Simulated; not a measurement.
# The substitutional impurity Sb_C in C (Fd-3m) at charge 0

How does the lattice of C (Fd-3m) respond to Sb_C at charge 0, and which states lie at the filling edge? The model is a cell of 128 host atoms with 1 C taken out and 1 Sb put in.

Calculated with an electronic-structure code; plane-wave PAW DFT, PBEsol; relaxation and single points of a defect supercell.

## 1. The starting structure

The cell holds 128 atoms: 127 C and 1 Sb. Its edges and angles: a = 10.052 Å, b = 10.052 Å, c = 10.052 Å, α = 60.0°, β = 60.0°, γ = 60.0°. It derives from C (space group Fd-3m). Nearest the centre at fractional (0.500, 0.500, 0.500): Sb85 at 0.00 Å, C86 at 1.54 Å, C84 at 1.54 Å, C78 at 1.54 Å, C54 at 1.54 Å, C87 at 2.51 Å, C83 at 2.51 Å, C79 at 2.51 Å.

Screening for the image-charge correction: ε∞ = 5.87, ε0 = 5.87, from a response run on this crystal (DFPT, PBEsol) at that run's own cell.

The cell's shortest repeat is 10.1 Å.

The total moment is held at 1 μB.

## 2. Relaxing the atoms, PBEsol

Random displacements of about 0.05 Å break the site symmetry at the start, so that the relaxation can reach a distorted minimum if there is one. Forces are taken at one point at (¼, ¼, ¼). The electron count is odd, so at least one spin is unpaired; this run locks the moment at 1 μB.

Contents of q0_M1.relax/input.yaml:

```yaml
crystal:
  lattice:
    - [0.0, 1.77688093, 1.77688093]
    - [1.77688093, 0.0, 1.77688093]
    - [1.77688093, 1.77688093, 0.0]
  atoms:
    - { symbol: C, position: [0.0, 0.0, 0.0] }
    - { symbol: C, position: [0.25, 0.25, 0.25] }
  supercell: [4, 4, 4]
  defects: [{ substitution: { at: 84, symbol: Sb } }]
basis:
  ecutwfc: 420
  xc_grid: 2
hamiltonian:
  xc: pbesol
  pseudopotentials: { kind: paw, paw: { folder: soft_1 }, xc_functional: pbe }
kpoints:
  mp_grid: { grid: [1, 1, 1], shift: [0.25, 0.25, 0.25] }
magnetization:
  spin_polarized: true
  initial_magnetization: 1
  spin_locking: { lock_magnetization: hard }
scf:
  occupations: { method: fixed }
  max_iter: 60
output:
  forces: true
  charged_corrections: { epsilon: 5.87, static_epsilon: 5.87 }
relax:
  f_tol: 0.02
  max_steps: 80
  random_displacement: { amplitude: 0.05, seed: 3033 }
checkpoint:
  write: "../q0_M1.relax.run"
  compress: false
  write_wavefunctions: true
  write_every: 100000
```

The run is started by

```
$ dft run input.yaml --threads 4 --pin off --max-ram 7536MiB --backend cpu --events-out ev --progress --plain --runs-dir out
```

Numbers of over 12 decimals in the logs are rounded to 6 here.

The log of the run:

```text
[... repeated set-up lines and file paths are left out, and long positions are rounded to six places ...]
Engine: dft, x86_64-unknown-linux-gnu
Pseudopotentials: kind: paw
Pseudopotential: C, paw, valence charge 4, recommended cutoff 420 eV (normal), soft_1/C.paw
Pseudopotential: Sb, paw, valence charge 15, recommended cutoff 420 eV (normal), soft_1/Sb.paw
Functional definition: PBEsol
  exchange = pbesol_x
  correlation = pbesol_c
Crystal: 128 atoms, lattice volume = 718.100 Å³
Basis set: ecut = 420 eV, 14163 PW (Γ), exchange–correlation on 144×144×144 points (8 copies of the dense FFT grid, shifted against one another)
Bands: 390, of which v1, the nominal top of the filled ones, is band 262 counted from 1 (261 counted from 0)
Symmetry: 1 space group operations
k-points: 1
Non-local potential: C, projectors of the file, l = 0: 2, l = 1: 2, l = 2: 1
Non-local potential: Sb, projectors of the file, l = 0: 2, l = 1: 2, l = 2: 2, l = 3: 1
PAW form: soft (Blöchl's): semilocal exchange-correlation on the pseudo side does not see the compensation charge
PAW frozen core: C, regenerated for the run's functional, and the local potential with it (the file was generated under x = pbe(κ = 0.804, μ = 0.219515), c = pbe(β = 0.066725))
PAW frozen core: Sb, regenerated for the run's functional, and the local potential with it (the file was generated under x = pbe(κ = 0.804, μ = 0.219515), c = pbe(β = 0.066725))
PAW one-centre angular grid: C, 110 points (default); XC on 64 Gauss nodes
PAW one-centre angular grid: Sb, 590 points (default); XC on 64 Gauss nodes
Initial density: superposition of atomic densities (chi_scale 0.1, normalization cell, long waves kept (reshape's long-wave potential 0.25 eV rms))
Starting moments: Σ|m| = 1 μB on 128 of 128 sites
Initial wavefunctions: pseudopotential atomic-orbital guess
Functional: x = pbesol(κ = 0.804, μ = 0.123457), c = pbesol(β = 0.046)
SCF iter   1: F=—  HF=-37732.915583 eV  |F-HF|=—  |Δ(HF+E_count)|=         —  Δρ=7.34e-2 (↑7.32e-2 ↓7.34e-2)  dr2=1.16e2  dr2_m=1.74e-2  M=1.000 μB ∫|m|=1.000 μB  β_m=0.30  ethr=3.10e-3  ⟨swp⟩=5.0  Hψ=2646  notcnv=0  defer=252
preconditioner: auto → Resta (q_TF=auto, 2.588 Å⁻¹)  ε∞=4.3  [insulator: Δε(μ)=0.100 eV  Ē_g=17.228 eV  n_scr=180 (ndim 8)  ℏωp=31.4 eV  f_vac=0.000  ε∞_Penn≈4.3]
spin=Collinear: Resta preconditioning applied to the charge; magnetization (m = ρ↑ − ρ↓) channel mixes plain (no charge-response kernel on spin).
SCF iter   2: F=—  HF=-37711.735867 eV  |F-HF|=—  |Δ(HF+E_count)|=    2.12e1  Δρ=5.23e-2 (↑5.21e-2 ↓5.23e-2)  dr2=5.78e1  dr2_m=3.93e-3  M=1.000 μB ∫|m|=1.002 μB  β_m=0.65  ethr=3.10e-3  ⟨swp⟩=2.5  Hψ=1329  notcnv=0  defer=247
SCF iter   3: F=—  HF=-37689.728922 eV  |F-HF|=—  |Δ(HF+E_count)|=    2.20e1  Δρ=5.15e-3 (↑5.15e-3 ↓5.13e-3)  dr2=5.74e-1  dr2_m=1.73e-3  M=1.000 μB ∫|m|=1.027 μB  β_m=0.69  ethr=3.10e-3  ⟨swp⟩=4.0  Hψ=1108  notcnv=0  defer=248
SCF iter   4: F=—  HF=-37689.759514 eV  |F-HF|=—  |Δ(HF+E_count)|=   3.06e-2  Δρ=1.96e-3 (↑1.96e-3 ↓1.93e-3)  dr2=4.50e-2  dr2_m=2.39e-4  M=1.000 μB ∫|m|=1.032 μB  β_m=0.84  ethr=1.10e-4  ⟨swp⟩=4.0  Hψ=1570  notcnv=0  defer=253
SCF iter   5: F=—  HF=-37689.792592 eV  |F-HF|=—  |Δ(HF+E_count)|=   3.31e-2  Δρ=3.16e-4 (↑3.16e-4 ↓3.09e-4)  dr2=3.05e-3  dr2_m=7.26e-6  M=1.000 μB ∫|m|=1.033 μB  β_m=0.81  ethr=8.60e-6  ⟨swp⟩=3.0  Hψ=1071  notcnv=0  defer=253
SCF iter   6: F=—  HF=-37689.791826 eV  |F-HF|=—  |Δ(HF+E_count)|=   7.66e-4  Δρ=8.33e-5 (↑8.33e-5 ↓8.12e-5)  dr2=1.40e-4  dr2_m=7.92e-7  M=1.000 μB ∫|m|=1.034 μB  β_m=0.82  ethr=5.83e-7  ⟨swp⟩=3.0  Hψ=1068  notcnv=0  defer=253
SCF iter   7: F=-37689.791841 eV  HF=-37689.791842 eV  |F-HF|=5.89e-7  |Δ(HF+E_count)|=   1.62e-5  Δρ=2.28e-5 (↑2.28e-5 ↓2.22e-5)  dr2=8.25e-6  dr2_m=3.20e-8  M=1.000 μB ∫|m|=1.034 μB  ethr=1.91e-9  ⟨swp⟩=3.5  Hψ=2929  notcnv=0
SCF 1 converged in 7 iterations: F = -37689.791841 eV  dr2 = 8.25e-6
  greatest PAW one-centre occupation: 1.000 electrons in one spin orbital (limit 2), on the Sb atom at site 84 (counted from 0), in its partial waves of l = 2
relax step   1: F+E_penalty+E_count = -37689.79184137 eV  Δ(F+E_penalty+E_count) = +0.000e0 eV  max|allowed force component| = 2.169e1 eV/Å  Δτ_max = 0.0000 Å  (7 SCF iters, dr2 threshold 1.00e-5 eV, accepted)
[... the SCF cycles and remarks between the steps are left out from here to the last step ...]
relax step   2: F+E_penalty+E_count = -37708.57960964 eV  Δ(F+E_penalty+E_count) = -1.879e1 eV  max|allowed force component| = 6.317e0 eV/Å  Δτ_max = 0.1949 Å  (6 SCF iters, dr2 threshold 1.00e-4 eV, accepted)
relax step   3: F+E_penalty+E_count = -37713.85615846 eV  Δ(F+E_penalty+E_count) = -5.277e0 eV  max|allowed force component| = 8.560e-1 eV/Å  Δτ_max = 0.1488 Å  (6 SCF iters, dr2 threshold 1.00e-4 eV, accepted)
relax step   4: F+E_penalty+E_count = -37713.97400866 eV  Δ(F+E_penalty+E_count) = -1.179e-1 eV  max|allowed force component| = 4.331e-1 eV/Å  Δτ_max = 0.0222 Å  (5 SCF iters, dr2 threshold 4.58e-5 eV, accepted)
relax step   5: F+E_penalty+E_count = -37713.99764601 eV  Δ(F+E_penalty+E_count) = -2.364e-2 eV  max|allowed force component| = 5.263e-1 eV/Å  Δτ_max = 0.0338 Å  (5 SCF iters, dr2 threshold 1.17e-5 eV, accepted)
relax step   6: F+E_penalty+E_count = -37714.01031776 eV  Δ(F+E_penalty+E_count) = -1.267e-2 eV  max|allowed force component| = 1.971e-1 eV/Å  Δτ_max = 0.0134 Å  (4 SCF iters, dr2 threshold 7.09e-5 eV, accepted)
relax step   7: F+E_penalty+E_count = -37714.01245562 eV  Δ(F+E_penalty+E_count) = -2.138e-3 eV  max|allowed force component| = 3.202e-2 eV/Å  Δτ_max = 0.0104 Å  (4 SCF iters, dr2 threshold 5.45e-6 eV, accepted)
SCF iter   1: F=—  HF=-37714.013296 eV  |F-HF|=—  |Δ(HF+E_count)|=         —  Δρ=6.40e-5 (↑6.40e-5 ↓5.71e-5)  dr2=7.50e-5  dr2_m=1.12e-6  M=1.000 μB ∫|m|=1.054 μB  β_m=0.30  ethr=1.70e-7  ⟨swp⟩=4.5  Hψ=1477  notcnv=0  defer=252
SCF iter   2: F=—  HF=-37714.012598 eV  |F-HF|=—  |Δ(HF+E_count)|=   6.98e-4  Δρ=4.37e-5 (↑4.37e-5 ↓3.90e-5)  dr2=3.09e-5  dr2_m=5.37e-7  M=1.000 μB ∫|m|=1.054 μB  β_m=0.58  ethr=1.43e-8  ⟨swp⟩=1.5  Hψ=797  notcnv=0  defer=244
SCF iter   3: F=—  HF=-37714.012590 eV  |F-HF|=—  |Δ(HF+E_count)|=   8.43e-6  Δρ=6.52e-6 (↑6.52e-6 ↓5.86e-6)  dr2=6.15e-7  dr2_m=1.42e-8  M=1.000 μB ∫|m|=1.053 μB  β_m=0.66  ethr=5.91e-9  ⟨swp⟩=2.5  Hψ=1064  notcnv=0  defer=244
iter 4 did not close the SCF: its close was put off for a magnetic moment that had not settled (scf_convergence_deferred on its scf_iter line)
SCF iter   4: F=-37714.012590 eV  HF=-37714.012590 eV  |F-HF|=1.76e-8  |Δ(HF+E_count)|=   8.71e-8  Δρ=1.51e-6 (↑1.51e-6 ↓1.42e-6)  dr2=4.80e-8  dr2_m=7.87e-10  M=1.000 μB ∫|m|=1.053 μB  β_m=0.74  ethr=1.91e-11  ⟨swp⟩=4.0  Hψ=2042  notcnv=0
SCF iter   5: F=-37714.012590 eV  HF=-37714.012590 eV  |F-HF|=1.67e-10  |Δ(HF+E_count)|=   5.12e-9  Δρ=3.31e-7 (↑3.13e-7 ↓3.31e-7)  dr2=2.11e-9  dr2_m=5.23e-11  M=1.000 μB ∫|m|=1.053 μB  ethr=9.17e-12  ⟨swp⟩=1.5  Hψ=1852  notcnv=0
SCF 8 converged in 5 iterations: F = -37714.012590 eV  dr2 = 2.11e-9
relax step   8: F+E_penalty+E_count = -37714.01258957 eV  Δ(F+E_penalty+E_count) = -1.340e-4 eV  max|allowed force component| = 7.440e-3 eV/Å  Δτ_max = 0.0015 Å  (5 SCF iters, accepted)
NSCF: frozen V_eff on 1 k-points
the band table was solved once a step of the walk had ended and its energy, with any forces and stress, was formed, with the checks that follow a solve (3654 applications of the Hamiltonian). They found nothing against the state; [...]
SCF converged after 5 iterations
Magnetization: 1.0000 μB (262.0000 up, 261.0000 down)
Absolute magnetization: 1.0564 μB (∫|ρ↑−ρ↓|, with the PAW one-centre terms)
Spin contamination: 0.0004 ħ² per cell (⟨S²⟩ above its minimum at these occupations)
Per-site moments (μB) at R_I (Å): [(0.000410631, 0.633885), (0.00132468, 0.634221), (0.00044823, 0.633552), [... 125 left out ...]
Free energy (F): -37714.012590 eV
Harris-Foulkes:  -37714.012590 eV  (|F-HF|=1.67e-10)
Internal energy: -37714.012590 eV  (E = F + TS)
E sigma→0 (E₀):  -37714.012590 eV
Fermi energy:    18.071393 (↑ 18.071393, ↓ 13.866622) eV
--- Per-component energies (eV) ---
  E_band       = 2348.096734
  E_kinetic    = 11686.133079
  E_local      = -8253.899962  (includes V_loc(G=0)·N_el)
  E_nonlocal   = 3324.775340
  E_hartree    = 2271.298303
  E_xc         = -6147.083023
  E_vxc        = -7586.328268  (∫ρ·V_xc dr)
  E_paw        = -16681.833706  (= ΣΔE_a)
  E_vpaw       = -1365.183239  (= ΣTr[D̂ρ^β])
  E_aug_tail   = 0.002735  (compensation charges beyond the density's cutoff)
  E_ewald      = -23916.416972
  E_core_change = 3.011617  (= ΣΔE_core)
  E_smearing   = -0.000000  (= −TS)
  E_closure    = -0.000000  (closes the sum)
  Σ components = -37714.012590   (vs F -37714.012590, Δ=0.00e0)
--- Forces (eV/Å), atoms counted from 1 ---
  atom   1  C     -0.00012475     0.00005481    -0.00014562
  atom   2  C      0.00033743     0.00097515    -0.00053258
  [... 50 atoms left out ...]
  atom  53  C      0.00074693    -0.00145620    -0.00182484
  atom  54  C     -0.00266760     0.00426156     0.00530462
  atom  55  C     -0.00148275    -0.00146128    -0.00022946
  [... 22 atoms left out ...]
  atom  78  C      0.00430331    -0.00320715     0.00313576
  [... 4 atoms left out ...]
  atom  83  C     -0.00065678    -0.00177844     0.00072878
  atom  84  C      0.00392148     0.00258449    -0.00054006
  atom  85  Sb     0.00084230    -0.00001354     0.00136601
  atom  86  C     -0.00527686    -0.00743983    -0.00634659
  [... 22 atoms left out ...]
  atom 109  C     -0.00056843    -0.00035686    -0.00003719
  [... 7 atoms left out ...]
  atom 117  C     -0.00183643     0.00001196     0.00025231
  [... 11 atoms left out ...]
  max |Σ_I F_I| component: 4.60e-6 eV/Å
--- Band table (eV) ---
  k-point 0 ↑: bands = ["-15.3132", "-15.3131", "-15.2838", "-15.1085", [... 382 left out ...] "24.7622", "24.7700", "24.8296", "24.8296"]
  k-point 0 ↓: bands = ["-15.2986", "-15.2985", "-15.2383", "-15.0847", [... 382 left out ...] "24.7787", "24.7974", "24.8439", "24.8439"]
--- Relaxed structure (8 steps of the walk, 8 accepted, 0 SCFs on fresh bases) ---
  F+E_penalty+E_count = -37714.01258957 eV   max|allowed force component| = 7.440e-3 eV/Å
  atoms:
    - { symbol: C, position: [0.000122, -0.000152, -1.5372195988462968e-5] }
    - { symbol: C, position: [0.062681, 0.062409, 0.062540] }
    [... 50 atoms left out ...]
    - { symbol: C, position: [0.241074, 0.501456, 0.501598] }
    - { symbol: C, position: [0.269141, 0.577890, 0.578036] }
    - { symbol: C, position: [0.239677, 0.502107, 0.757000] }
    [... 22 atoms left out ...]
    - { symbol: C, position: [0.578171, 0.268875, 0.578027] }
    [... 4 atoms left out ...]
    - { symbol: C, position: [0.501733, 0.501449, 0.240943] }
    - { symbol: C, position: [0.578159, 0.577876, 0.269034] }
    - { symbol: Sb, position: [0.497584, 0.497314, 0.497473] }
    - { symbol: C, position: [0.574480, 0.574197, 0.574343] }
    [... 22 atoms left out ...]
    - { symbol: C, position: [0.757131, 0.239406, 0.502247] }
    [... 7 atoms left out ...]
    - { symbol: C, position: [0.755576, 0.500795, 0.500940] }
    [... 11 atoms left out ...]
```

The job ended after 7.8 min (4 threads of AMD EPYC 7571, shared host; peak memory 3.4 GiB; 30 min of CPU time).

Step by step:

```
step  energy less that of the first step (eV)  largest force component (eV/Å)
   1                                   0.0000                         21.6904
   2                                 -18.7878                          6.3171
   3                                 -24.0643                          0.8560
   4                                 -24.1822                          0.4331
   5                                 -24.2058                          0.5263
   6                                 -24.2185                          0.1971
   7                                 -24.2206                          0.0320
   8                                 -24.2207                          0.0074
```

The atoms that moved most (Å, from the sites as typed, ahead of the random displacement):

```
atom      dx      dy      dz  length
 C54   0.221  -0.198  -0.198   0.357
 C78  -0.198   0.221  -0.198   0.357
 C84  -0.198  -0.198   0.221   0.357
 C86   0.169   0.169   0.169   0.292
 C55   0.066  -0.024  -0.058   0.091
C109  -0.058   0.066  -0.024   0.091
 C61   0.066  -0.058  -0.024   0.091
C115  -0.058  -0.024   0.066   0.091
```

The largest force component ends at 0.0074 eV/Å, within the tolerance of 0.02 eV/Å. The energy fell by 24.22 eV, counted from the randomly displaced start.

Neighbours of Sb85 at the end:

| atom | distance (Å) |
| --- | --- |
| C84 | 1.876 |
| C78 | 1.876 |
| C54 | 1.876 |
| C86 | 1.893 |
| C77 | 2.537 |
| C53 | 2.537 |
| C83 | 2.538 |
| C79 | 2.601 |
| C55 | 2.601 |
| C61 | 2.601 |
| C91 | 2.601 |
| C109 | 2.601 |
| C115 | 2.601 |
| C87 | 2.628 |
| C93 | 2.629 |
| C117 | 2.629 |

(Continued in part 2 of 2.)

[Logs are printed without paths, hosts, clocks, repeated set-up lines and the standing remarks that a program may print on its own settings, such as how far it seeks lower states.]

[Hosts, paths, dates, database ids (printed as entryN), source tags and the programs' standing remarks are cut or masked in the printed files.]

[A defect's name tells the site on which it was built; relaxed atoms can leave that site.]

[For some hosts the program warned that the k-mesh of the response run may be too coarse for force constants and the static dielectric constant; such warnings are not shown here.]
